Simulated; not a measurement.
# CaC2 (R-3m): phonon inputs changed, part 3 of 3

Aim: a phonon run on CaC2 (R-3m) at the usual settings, then tests of other inputs against it.

DFT r2SCAN, scalar-relativistic, plane waves, PAW.

So far, highest frequency on the path or at a solved wavevector (cm⁻¹): step 3 (the dispersion) 1953; step 6 (q mesh 2×2×2, occupations Gaussian, smearing width 0.3 eV) 1953.

**7. Test: Fermi-Dirac smearing 0.025 eV**

The change under test: Fermi-Dirac smearing 0.025 eV. Smearing changes how the states near the Fermi level or the gap screen a displacement. Against the base run the input also has a 2×2×2 q mesh and no typed dielectric and Born tensors.

The input, input.yaml:

```yaml
crystal:
  lattice:
    - [1.93100359, 1.1148654425, 3.9277786955]
    - [-1.93100359, 1.1148654425, 3.9277786955]
    - [0.0, -2.229730885, 3.9277786955]
  atoms:
    - { symbol: Ca, position: [0.0, 0.0, 0.0] }
    - { symbol: C, position: [0.552852901, 0.552852901, 0.552852901] }
    - { symbol: C, position: [0.447147099, 0.447147099, 0.447147099] }
kpoints:
  mp_grid: { grid: [6, 6, 6] }
hamiltonian:
  xc: r2scan
scf:
  occupations: { method: fermi_dirac, width: 0.025 }
output:
  eigenvalues: true
phonons:
  method: dfpt
  qmesh: [2, 2, 2]
  temperatures: { t_max: 1000, t_step: 50 }
  qpath:
    path:
      - [[0.0, 0.0, 0.0], [0.5, 0.5, 0.5], [0.77962278, 0.22037722, 0.5]]
      - [[0.5, -0.22037722, 0.22037722], [0.5, 0.0, 0.0], [0.0, 0.0, 0.0], [0.36018861, -0.36018861, 0.0]]
      - [[0.63981139, 0.0, 0.36018861], [0.5, 0.0, 0.5], [0.0, 0.0, 0.0]]
    npoints: 10
```

The run is started by

```console
> dft run input.yaml --threads 4 --pin off --max-ram 7168MiB --backend cpu --events-out ev --progress --plain --runs-dir out
```

Numbers of over 12 decimals in the logs are rounded to 6 here.

Output:

```text
[...]
Crystal: 3 atoms, lattice volume = 50.735 Å³
Basis set: ecut = 500 eV, 1275 PW (Γ), exchange–correlation on 216×216×216 points (216 copies of the dense FFT grid, shifted against one another)
Bands: 13, of which v1, the nominal top of the filled ones, is band 9 counted from 1 (8 counted from 0)
Symmetry: 12 space group operations
k-points: 68 of 216 (irreducible under 2 space group operations, time reversal used)
[...]
SCF iter   1: F=—  HF=-2325.260289 eV  |F-HF|=—  |Δ(HF+E_count)|=         —  Δρ=6.11e-3  dr2=1.64e-2  dr2_τ=3.28e-1  ethr=1.77e-3  ⟨swp⟩=7.3  Hψ=6272  notcnv=0
[...]
SCF iter   9: F=-2325.283253 eV  HF=-2325.283253 eV  |F-HF|=0.00e0  |Δ(HF+E_count)|=  1.82e-12  Δρ=4.77e-8  dr2=7.40e-13  dr2_τ=4.32e-14  ethr=1.00e-12  ⟨swp⟩=6.0  Hψ=3590  notcnv=0
SCF 1 converged in 9 iterations: F = -2325.283253 eV  dr2 = 7.40e-13
[...]
Basis set: ecut = 500 eV, 1275 PW (Γ), exchange–correlation on 144×144×144 points (64 copies of the dense FFT grid, shifted against one another)
k-points: 32 of 216
[...]
SCF iter   5: F=-2325.283251 eV  HF=-2325.283251 eV  |F-HF|=0.00e0  |Δ(HF+E_count)|=  2.73e-12  Δρ=2.19e-8  dr2=1.08e-13  dr2_τ=2.21e-14  ethr=1.00e-12  ⟨swp⟩=2.3  Hψ=858  notcnv=0
SCF 2 converged in 5 iterations: F = -2325.283251 eV  dr2 = 1.08e-13
[...]
SCF iter   4: F=-2325.283251 eV  HF=-2325.283251 eV  |F-HF|=3.68e-11  |Δ(HF+E_count)|=  4.05e-11  Δρ=3.40e-7  dr2=5.34e-11  dr2_τ=7.09e-12  ethr=1.00e-12  ⟨swp⟩=5.0  Hψ=4155  notcnv=0
SCF 3 converged in 4 iterations: F = -2325.283251 eV  dr2 = 5.34e-11
[...]
SCF converged after 9 iterations
Free energy (F): -2325.283253 eV
[...]
Internal energy: -2325.283253 eV  (E = F + TS)
E sigma→0 (E₀):  -2325.283253 eV
Fermi energy:    5.653792 eV
[...]
--- Band table (eV; the first three rows and the last of 68) ---
  k-point 0: bands = [... 5 lower, 1.0105, 1.3263, 3.3648, 3.3648, 7.6939, 7.6939, 8.9987, 10.3188]
  k-point 1: bands = [... 5 lower, 0.6090, 1.5983, 3.0355, 3.1514, 7.9774, 8.0760, 9.5213, 10.3251]
  k-point 2: bands = [... 5 lower, 0.1428, 1.5305, 2.7824, 2.8285, 8.7028, 9.0403, 10.2158, 10.8149]
  k-point 67: bands = [... 5 lower, -1.2722, 2.6627, 2.6627, 4.1176, 10.4157, 10.5066, 10.7423, 10.7423]
[...]
ASR residual: 2.524e-4 → 0.000e0 eV/Å²; symmetrization residual: 2.171e-6 eV/Å²
  ASR residual per site (eV/Å²): 2.29e-5 2.52e-4 2.52e-4
  Γ frequencies (cm⁻¹): 0.00 0.00 0.00 227.62 241.83 241.83 268.22 268.22 1951.22
[...]
ε∞ (high-frequency dielectric tensor):
        3.200064     0.000000     0.000000
        0.000000     3.200064    -0.000000
        0.000000    -0.000000     4.291284
[...]
Born effective charges Z* (e; rows j = field, columns β = displacement):
    site 0:
         2.30425    0.00000    0.00000
         0.00000    2.30425   -0.00000
         0.00000   -0.00000    2.47026
    site 1:
        -1.15212    0.00000   -0.00000
        -0.00000   -1.15212    0.00000
         0.00000    0.00000   -1.23513
    site 2:
        -1.15212    0.00000   -0.00000
         0.00000   -1.15212    0.00000
         0.00000    0.00000   -1.23513
  Z* charge neutrality: 3.388e-5 e pre-enforcement
[...]
optical modes at Γ without the LO–TO term, one row a degenerate level:
      ω (cm⁻¹)  modes    IR ((D/Å)²/amu)
        227.62      1             9.3732
        241.83      2             0.0000
        268.22      2            16.3115
       1951.22      1             0.0000
  optical modes at Γ + LO–TO along q̂ = [1.0000, 0.0000, 0.0000]:
      ω (cm⁻¹)  modes    IR ((D/Å)²/amu)
        227.62      1             9.3732
        241.83      2             0.0000
        268.22      1             8.1558
        423.18      1             8.1558
       1951.22      1             0.0000
  optical modes at Γ + LO–TO along q̂ = [0.0000, 1.0000, 0.0000]:
      ω (cm⁻¹)  modes    IR ((D/Å)²/amu)
        227.62      1             9.3732
        241.83      2             0.0000
        268.22      1             8.1558
        423.18      1             8.1558
       1951.22      1             0.0000
  optical modes at Γ + LO–TO along q̂ = [0.0000, 0.0000, 1.0000]:
      ω (cm⁻¹)  modes    IR ((D/Å)²/amu)
        241.83      2             0.0000
        268.22      2            16.3115
        378.99      1             9.3732
       1951.22      1             0.0000
--- Phonons (arbitrary-q DFPT): 4 irreducible q on the 2×2×2 mesh ---
[...]
interpolated dispersion: 74 rows × 9 modes
[...]
```

It took 2.4 min on 4 threads of Arm Neoverse V2, shared host; peak memory 3.3 GiB.

Numbers from this step:

```yaml
sum_rule_residual_before_enforcement: 2.52e-4 eV/Å²
miss_of_the_charge_sum_rule: 3.39e-5 e
```

Frequencies (cm⁻¹) solved at each irreducible wavevector; negative means imaginary. Frequencies by wavevector, by row:

```tsv
q in reciprocal lattice units	star	mode 1	mode 2	mode 3	mode 4	mode 5	mode 6	mode 7	mode 8	mode 9
0 0 0	1	0	0	0	227.6	241.8	241.8	268.2	268.2	1951
0 0 -0.5	3	-115.8	128.9	204.3	225.9	241.5	253.8	300.1	347.8	1953
0 -0.5 -0.5	3	105.9	132.2	139.6	209.9	252	287	291.1	303.3	1952
-0.5 -0.5 -0.5	1	-129.6	-129.6	228.7	228.7	251.8	265.7	265.7	297	1953
```

Without the LO-TO term. Patterns of degenerate modes are one choice out of their space. The modes at Γ (shares of kinetic energy by element, %):

```tsv
mode	frequency (cm⁻¹)	symmetry	Ca %	C %
1	0.0	acoustic	63	37
2	0.0	acoustic	63	37
3	0.0	acoustic	63	37
4	227.6	A2u	37	63
5	241.8	Eg	0	100
6	241.8	Eg	0	100
7	268.2	Eu	37	63
8	268.2	Eu	37	63
9	1951.2	A1g	0	100
```

With Fermi-Dirac smearing 0.025 eV the modes at Γ move by less than 0.1 cm⁻¹. The gap is many times the width, so the smearing changes the occupations by next to nothing.

**8. Outcome**

| Property | Result |
| --- | --- |
| highest optical mode at the zone centre (no LO-TO term), base | 1951 cm⁻¹ |
| lowest optical zone-centre mode, base | 228 cm⁻¹ |
| highest optical mode at the zone centre (no LO-TO term), a typed displacement of 0.08 Å | 1951 cm⁻¹ |
| lowest optical zone-centre mode, a typed displacement of 0.08 Å | 228 cm⁻¹ |
| highest optical mode at the zone centre (no LO-TO term), Gaussian smearing 0.3 eV | 1951 cm⁻¹ |
| lowest optical zone-centre mode, Gaussian smearing 0.3 eV | 228 cm⁻¹ |
| highest optical mode at the zone centre (no LO-TO term), Fermi-Dirac smearing 0.025 eV | 1951 cm⁻¹ |
| lowest optical zone-centre mode, Fermi-Dirac smearing 0.025 eV | 228 cm⁻¹ |

What this shows: With a path without a q mesh the run was refused at the start: a path without a q mesh. With finite displacements and a typed displacement of 0.08 Å in place of linear response, the modes at Γ move by up to 0.2 cm⁻¹. The program judged the typed step too long and went on with 0.005 Å, as its log says. With Gaussian smearing 0.3 eV the modes at Γ move by less than 0.1 cm⁻¹. The gap is many times the width, so the smearing changes the occupations by next to nothing. With Fermi-Dirac smearing 0.025 eV the modes at Γ move by less than 0.1 cm⁻¹. The gap is many times the width, so the smearing changes the occupations by next to nothing. The base run itself has imaginary modes: it ran to its end, but the structure is not a minimum. The program warns that the interpolation holds no quadrupole term, so branches close to Γ can be off in this crystal. These are harmonic frequencies at zero temperature: anharmonic shifts, linewidths and thermal expansion are left out.

[Logs are printed without paths, hosts, clocks, repeated set-up lines and the standing remarks that a program may print on its own settings, such as how far it seeks lower states.]

[Hosts, paths, dates, database ids (printed as entryN), source tags and the programs' standing remarks are cut or masked in the printed files.]
